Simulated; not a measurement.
# Screening in Cs2AgBiBr6 (Fm-3m), part 2 of 2

Wanted: ε∞ of Cs2AgBiBr6 (Fm-3m) from perturbation theory, a sum over states and the RPA step of G0W0, with cost.

Linear response on PBE, plane waves, PAW. Known limits of the many-body steps: not at the basis limit; d shell near the gap, gap tends to lie low; no spin-orbit coupling; coarse k mesh.

So far. Step 2 (Response to a homogeneous field): One over ε∞ averages 0.21, somewhat under the quarter of exact exchange in PBE0. Step 3 (Independent-particle spectrum): The sum gives ε∞ = 5.39 without local fields.

In doubt: one-shot GW on d or f shells is unsure (step 4), so the values of those runs are not to be relied on.

### 3. Independent-particle spectrum (continued)

Level of this step: independent-particle optics on PBE, plane waves, PAW; PAW set soft_1.

Independent particles, no local fields, Gaussian width 0.2 eV. Table of ε₁, xx=yy=zz by photon energy:

photon energy (eV), ε₁, xx=yy=zz and a bar from the least value:
```
        0       5.38 #####################
        1       5.70 ######################
        2       7.93 ##############################
        3       7.06 ###########################
        4       0.61 #####
        5       1.41 #######
        6       3.34 ##############
        7       3.72 ###############
        8       0.96 ######
        9       1.59 ########
       10       0.79 #####
       11       0.47 ####
       12       0.98 ######
       13       1.39 #######
       14      -0.18 ##
       15      -0.69 
       16      -0.24 ##
       17      -0.18 ##
       18      -0.05 ##
       19       0.23 ###
       20       0.25 ###
       21       0.30 ###
       22       0.32 ####
       23       0.42 ####
       24       0.50 ####
       25       0.59 ####
```

### 4. RPA screening from the G0W0 run

G0W0 replaces the xc potential by the self-energy, built once from these orbitals. Only a window of levels is corrected, while the sums run over the empty bands that the input names. This step takes PAW set soft_1 files.

This step: G0W0 on PBE, plane waves, PAW; PAW set soft_1.

File input.yaml:

```yaml
crystal:
  lattice:
    - [0.0, 5.744148, 5.744148]
    - [5.744148, 0.0, 5.744148]
    - [5.744148, 5.744148, 0.0]
  atoms:
    - { symbol: Cs, position: [0.75, 0.75, 0.75] }
    - { symbol: Cs, position: [0.25, 0.25, 0.25] }
    - { symbol: Ag, position: [0.5, 0.5, 0.5] }
    - { symbol: Bi, position: [0.0, 0.0, 0.0] }
    - { symbol: Br, position: [0.749194, 0.250806, 0.250806] }
    - { symbol: Br, position: [0.250806, 0.250806, 0.749194] }
    - { symbol: Br, position: [0.250806, 0.749194, 0.749194] }
    - { symbol: Br, position: [0.250806, 0.749194, 0.250806] }
    - { symbol: Br, position: [0.749194, 0.250806, 0.749194] }
    - { symbol: Br, position: [0.749194, 0.749194, 0.250806] }
kpoints:
  mp_grid: { grid: [2, 2, 2] }
hamiltonian:
  xc: pbe
  pseudopotentials: { kind: paw, paw: { folder: soft_1 } }
scf:
  occupations: { method: fixed }
gw:
  n_empty_bands: 993
  ecut_chi: 110.0
  qp_bands: [v3, c3]
  qp_kpoints: band_edges
  screening: { model: contour_deformation }
```

On the command line:

```console
> dft run input.yaml --threads 3 --pin off --max-ram 92160MiB --backend cuda --events-out ev --progress --plain --runs-dir out --devices 1 --max-vram 13GiB
```

Numbers of over 12 decimals in the logs are rounded to 6 here.

What it wrote:

```text
GPUs: using 1 of 1 available (devices: 1).
[...]
GPU FFT provider: cuFFT
GPU libraries: cuBLAS 13.8.2, cuFFT 12.4.0, cuSOLVER 12.3.4
Crystal: 10 atoms, lattice volume = 379.059 Å³
Basis set: ecut = 420 eV, 7391 PW (Γ)
Bands: 57, of which v1, the nominal top of the filled ones, is band 47 counted from 1 (46 counted from 0)
Symmetry: 48 space group operations
[...]
k-points: 3 of 8
[...]
1    46      2.5426   -22.4643     3.1065   -18.4236  0.7282     1.5814     1.6084  root
[...]
2    47      3.5903   -24.2256     2.4263   -21.1345  0.7464     2.9151     2.9256  root
     2    48      6.3527   -10.3402    -3.5075   -14.2409  0.7596     6.7497     6.7458  root
     2    49      6.3527   -10.3402    -3.5075   -14.2409  0.7596     6.7497     6.7458  root
     2    50      6.6682   -10.8326    -3.6002   -14.8577  0.7511     7.0985     7.0930  root
[key lines of the parts left out:]
SCF converged after 9 iterations
Free energy (F): -48042.114648 eV
Fermi energy:    3.590328 eV
```

It took 20 s on 1 × NVIDIA H100 80GB HBM3 (shared by 6 runs) with 3 threads of AMD EPYC 7R13 (Zen 3), shared host; peak memory 2.1 GiB.

Numbers from this step:

```yaml
bands_summed: 1040
rpa_eps_infinity_on_this_mesh_eigenvalues: 5.520, 5.520, 5.520
plane_waves_in_the_screening_matrix: 965
g0w0_gap_on_the_mesh: 2.309 eV
k_of_the_valence_top: 0, -0.5, -0.5
k_of_the_conduction_bottom: 0, 0, -0.5
starting_gap_on_the_mesh: 1.313 eV
least_direct_g0w0_gap_on_the_computed_points: 3.627 eV
```

The gap on the mesh goes from 1.31 eV to 2.31 eV, a correction of +1.00 eV. Between the two edge states, bare exchange in place of the xc potential would open the gap by 6.87 eV, and correlation takes back 5.88 eV.

Mean over the mesh in bins of 0.25 1/Å. The static inverse dielectric function, diagonal by length of q+G:

```
length of q+G (Å⁻¹)  static inverse dielectric function, diagonal
               0.51                                         0.344
               0.77                                         0.412
               0.94                                         0.471
               1.25                                         0.544
               1.54                                         0.620
               1.74                                         0.665
               2.03                                         0.728
               2.30                                         0.777
               2.51                                         0.807
               2.77                                         0.838
               2.98                                         0.859
               3.23                                         0.881
               3.51                                         0.901
               3.75                                         0.917
               4.01                                         0.932
               4.26                                         0.945
               4.49                                         0.955
               4.75                                         0.964
               5.00                                         0.972
               5.23                                         0.978
```

### 5. The values together

Times are wall times on 1 × NVIDIA H100 80GB HBM3 (shared by 6 runs) with 3 threads of AMD EPYC 7R13 (Zen 3), shared host, good to a factor of about two.

```csv
method,mesh,"ε∞, low",middle,high,mean,time
perturbation theory (local fields and xc kernel),4×4×4 (response on 64 points),4.85,4.85,4.85,4.85,49 s
sum over states (no local fields),4×4×4,5.39,5.39,5.39,5.39,38 s
"RPA with local fields, on the GW mesh",2×2×2,5.52,5.52,5.52,5.52,20 s
```

### 6. Results

* perturbation theory (local fields and xc kernel): 4.85, 4.85, 4.85
* sum over states (no local fields): 5.39, 5.39, 5.39
* RPA with local fields, on the GW mesh: 5.52, 5.52, 5.52

Mean Born effective charge: Cs1 1.34, Ag3 1.95, Bi4 4.73, Br5 -1.56 e. Distinct peaks of the ε₂, xx=yy=zz stand at 3.2, 7.3, 9.9 and 13.4 eV; the one at 3.2 eV is strongest. The most distinct maxima of the loss function, xx=yy=zz lie at 4.9, 11.3, 18.6 and 19.8 eV, the highest at 18.6 eV. The sum without local fields gives 5.39 in the mean against 4.85 by perturbation theory; local fields lower ε∞ and the xc kernel gives part of it back, though the sum also carries the error of its own mesh. The RPA values on the 2×2×2 mesh average 1.14 times those of perturbation theory (means 5.52 and 4.85). Without the xc kernel RPA should lie a little lower; it lies higher here. Perturbation theory sums its response on a denser mesh of its own, so the coarser sum of the GW run is the likely cause. Ions are clamped, so the lattice part of the static constant is not in these numbers.

[Paths, hosts, dates, memory and timing lines, banners, echoed tables and standing remarks are left out of the program output.]

[Logs are printed without paths, hosts, clocks, repeated set-up lines and the standing remarks that a program may print on its own settings, such as how far it seeks lower states.]

[Runs of the session that timed out or met a known fault of the program may be left out.]

[Cells called generated may have been cut or substituted from an entry of the Crystallography Open Database or the Materials Project.]

[Hosts, paths, dates, database ids (printed as entryN), source tags and the programs' standing remarks are cut or masked in the printed files.]
